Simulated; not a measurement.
# Li2PbSiS4: valence-band photoemission, part 3 of 3

Wanted: projected DOS of Li2PbSiS4, weighted into photoemission and X-ray emission spectra, at several levels of theory.

DFT, r2SCAN, plane-wave PAW, default files, scalar-relativistic (the session's first sound run).

So far. Step 2 (Self-consistent run, DOS and bands): At this level the gap is 2.70 eV on the path. Step 4 (With LDA): At this level the gap is 2.16 eV on the path.

## 5. Other settings (continued)

Simulated valence spectra by photon energy, shown to 13 eV, since a deeper line would dwarf them at some energies; the 100 % can be that line's tail at the edge; this run's widths, added to any smearing of the DOS itself: Gaussian 0.15 eV, Lorentzian 0.05 eV plus 0.03 an eV of depth. Intensity against binding energy, zero at the valence-band maximum; values in % of the maximum within 13 eV:

| binding energy (eV) | 60 eV | 1486.7 eV | 8047.8 eV |
| --- | --- | --- | --- |
| -1.0 | 1.06 | 0.475 | 0.404 |
| -0.5 | 1.53 | 0.679 | 0.521 |
| 0.0 | 8.41 | 3.65 | 2.32 |
| 0.5 | 48.9 | 20.5 | 10.4 |
| 1.0 | 83.9 | 35.1 | 17.2 |
| 1.5 | 52.6 | 22.1 | 10.9 |
| 2.0 | 70.2 | 29.9 | 15.8 |
| 2.5 | 32.7 | 14.8 | 10.4 |
| 3.0 | 33.0 | 14.3 | 8.51 |
| 3.5 | 35.4 | 15.4 | 9.17 |
| 4.0 | 42.8 | 18.6 | 11.3 |
| 4.5 | 25.0 | 11.0 | 7.69 |
| 5.0 | 4.17 | 2.28 | 2.32 |
| 5.5 | 5.56 | 4.36 | 5.76 |
| 6.0 | 15.3 | 12.9 | 15.0 |
| 6.5 | 21.1 | 16.8 | 16.4 |
| 7.0 | 4.53 | 4.07 | 7.17 |
| 7.5 | 12.4 | 19.4 | 50.4 |
| 8.0 | 7.33 | 9.52 | 23.2 |
| 8.5 | 3.42 | 2.65 | 4.70 |
| 9.0 | 3.32 | 2.12 | 2.94 |
| 9.5 | 3.70 | 2.28 | 2.77 |
| 10.0 | 4.39 | 2.78 | 3.15 |
| 10.5 | 5.59 | 3.82 | 4.14 |
| 11.0 | 8.09 | 6.33 | 6.63 |
| 11.5 | 16.7 | 16.2 | 16.4 |
| 12.0 | 73.9 | 84.4 | 84.2 |
| 12.5 | 50.5 | 54.5 | 55.3 |

Maxima picked by a test of local sharpness, so broad peaks and shoulders can be missing; peaks within 0.45 eV of a curve's cut are left out. Valence peaks, by row:

| photon energy (eV) | binding energy (eV) | height (% of the maximum within 13 eV) | main shell | its share (%) |
| --- | --- | --- | --- | --- |
| 60 | 16.91 | 1767 | Pb 5d | 99.95 |
| 60 | 13.76 | 42.16 | S 3s | 43.68 |
| 60 | 12.16 | 87.16 | S 3s | 77.74 |
| 60 | 7.662 | 15.5 | S 3p | 48.83 |
| 60 | 6.362 | 30.16 | S 3p | 47.34 |
| 60 | 4.212 | 45.98 | S 3p | 72.89 |
| 60 | 3.862 | 43.29 | S 3p | 73.51 |
| 60 | 3.262 | 45.52 | S 3p | 76.55 |
| 60 | 2.712 | 41.17 | S 3p | 86.52 |
| 60 | 1.912 | 78.56 | S 3p | 91.85 |
| 60 | 1.212 | 78.54 | S 3p | 94.45 |
| 60 | 0.8617 | 100 | S 3p | 95.79 |
| 1487 | 16.91 | 690.6 | Pb 5d | 99.86 |
| 1487 | 13.76 | 37.9 | S 3s | 66.78 |
| 1487 | 12.16 | 100 | S 3s | 93.13 |
| 1487 | 7.662 | 24.13 | Pb 6s | 67.77 |
| 1487 | 6.362 | 24.39 | S 3s | 43.99 |
| 1487 | 4.212 | 19.75 | S 3p | 64.77 |
| 1487 | 3.262 | 19.68 | S 3p | 67.61 |
| 1487 | 2.712 | 18.64 | S 3p | 72.98 |
| 1487 | 1.912 | 33.34 | S 3p | 82.64 |
| 1487 | 1.212 | 33.12 | S 3p | 85.52 |
| 1487 | 0.8617 | 40.73 | S 3p | 89.79 |
| 8048 | 16.91 | 787.2 | Pb 5d | 99.89 |
| 8048 | 13.76 | 38.14 | S 3s | 65.03 |
| 8048 | 12.16 | 100 | S 3s | 91.26 |
| 8048 | 7.662 | 62.67 | Pb 6s | 91.39 |
| 8048 | 6.312 | 24.22 | S 3s | 43.25 |
| 8048 | 4.212 | 12.16 | Pb 6p | 29.27 |
| 8048 | 3.262 | 11.77 | Pb 6p | 30 |
| 8048 | 2.712 | 13.26 | Pb 6p | 53.95 |
| 8048 | 1.912 | 17.15 | Pb 6p | 36.66 |
| 8048 | 1.112 | 17.32 | Pb 6s | 36.44 |
| 8048 | 0.9617 | 17.24 | S 3p | 38.11 |

Spectra as before, but with a recipe of its own (widths, and in some runs the light), which changes peak heights and what is resolved: Gaussian 0.15 eV, Lorentzian 0.05 eV plus 0.03 times the binding energy, unpolarised light, analyser at 60°, Fermi edge at 77 K; some photon energies differ too.

Side by side:

| quantity | this run | base run | difference |
| --- | --- | --- | --- |
| gap on the k-mesh (eV) | 2.7125 | 2.7124 | 9.2e-5 |

The gap on the k-mesh moves by 0.00 eV at most against the base run, so this change doesn't matter for them.

## 6. Another try

In this try the input is made faulty on purpose, to show what that does.

This step: DFT, r2SCAN, plane-wave PAW, default files, scalar-relativistic; changed: crystal.atoms[0].symbol = "Xx", scf.max_iter = 50.

input.yaml

```yaml
crystal:
  lattice:
    - [-3.2309, 3.2309, 3.86665]
    - [3.2309, -3.2309, 3.86665]
    - [3.2309, 3.2309, -3.86665]
  atoms:
    - { symbol: Xx, position: [0.5, 0.5, 0.0] }
    - { symbol: S, position: [0.03401, 0.65219, 0.0] }
    - { symbol: S, position: [0.96599, 0.96599, 0.61818] }
    - { symbol: S, position: [0.65219, 0.03401, 0.0] }
    - { symbol: S, position: [0.34781, 0.34781, 0.38182] }
    - { symbol: Si, position: [0.0, 0.0, 0.0] }
    - { symbol: Li, position: [0.25, 0.75, 0.5] }
    - { symbol: Li, position: [0.75, 0.25, 0.5] }
kpoints:
  mp_grid: { grid: [6, 6, 6] }
scf:
  occupations: { method: fermi_dirac, width: 0.02 }
  n_extra_bands: 20
  max_iter: 50
hamiltonian:
  xc: r2scan
  pseudopotentials: { kind: paw }
output:
  forces: true
  stress: true
  dos:
    projected: true
    de: 0.05
    e_range: [-36, 12]
    nscf_kmesh: { grid: [10, 10, 10] }
```

Launch:

```
dft run input.yaml --threads 2 --pin off --max-ram 4096MiB --backend cpu --events-out ev --progress --plain --runs-dir out
```

Elapsed: 0.07 s, on 2 threads of AMD EPYC 7R43, shared host; peak memory 0.024 GiB.

The program refused the input before any cycle.

The program's message: “Error: YAML parse error: error: line 7 column 17: `Xx` is not an element symbol (H … Og, case-exact)”

The change that led to it: crystal.atoms[0].symbol = "Xx".

## 7. Outcome

* least gap on the mesh and the path: 2.70 eV
* strongest listed peak within 13 eV of the zero, at 1486.7 eV: 12.2 eV binding, mostly S 3s
* r²SCAN (2 min on 2 threads): gap 2.70 eV, highest Al Kα peak within 13 eV at 12.2 eV (S 3s)
* LDA (2 min on 2 threads): gap 2.16 eV, highest Al Kα peak within 13 eV at 11.6 eV (S 3s)
* other settings (2.8 min on 2 threads): gap 2.71 eV, highest Al Kα peak within 13 eV at 12.2 eV (S 3s)

Li2PbSiS4 is an insulator or semiconductor at the base level (gap 2.70 eV), and its valence spectrum changes with photon energy as the shells' cross sections do. At 1486.7 eV the valence spectrum has its highest listed peaks within 13 eV at 1.0 eV (S 3p), 1.8 eV (S 3p) and 12.2 eV (S 3s), and the deeper Pb 5d line at 16.9 eV is higher still (without the spin–orbit splitting that a measurement shows). The shell named is the one with most of the intensity, cross sections included, not always the one with most states there. With LDA, the gap on the path moves from 2.70 to 2.16 eV. At 60 eV the area is led by Pb 5d (81 %), at 9251.7 eV by Pb 5d (73 %). Kohn–Sham levels aren't quasiparticle energies, so peak positions are approximate. Semilocal functionals underbind filled localised shells, so the Pb 5d peak should lie deeper in a measurement, and spin–orbit coupling splits d and f lines of heavy atoms. Each run has its own recipe for the spectra (widths, photon energies, in some runs the light), so peak heights and places can differ between runs for that reason too. Semilocal Kohn–Sham gaps are too small as a rule. Runs of this task that aren't shown: a run on the same cell and settings as one shown. Spin–orbit coupling is left out, which matters for the heavy atoms here.

[Logs are printed without paths, hosts, clocks, repeated set-up lines and the standing remarks that a program may print on its own settings, such as how far it seeks lower states.]

[Hosts, paths, dates, database ids (printed as entryN), source tags and the programs' standing remarks are cut or masked in the printed files.]

[Maps of the electrostatic potential energy from the program leave out the sawtooth potential of an applied field or a dipole correction, so their vacuum need not be flat; work functions include it.]

[Peak lists hold at most the 14 tallest peaks of each spectrum; further lines can be left out.]
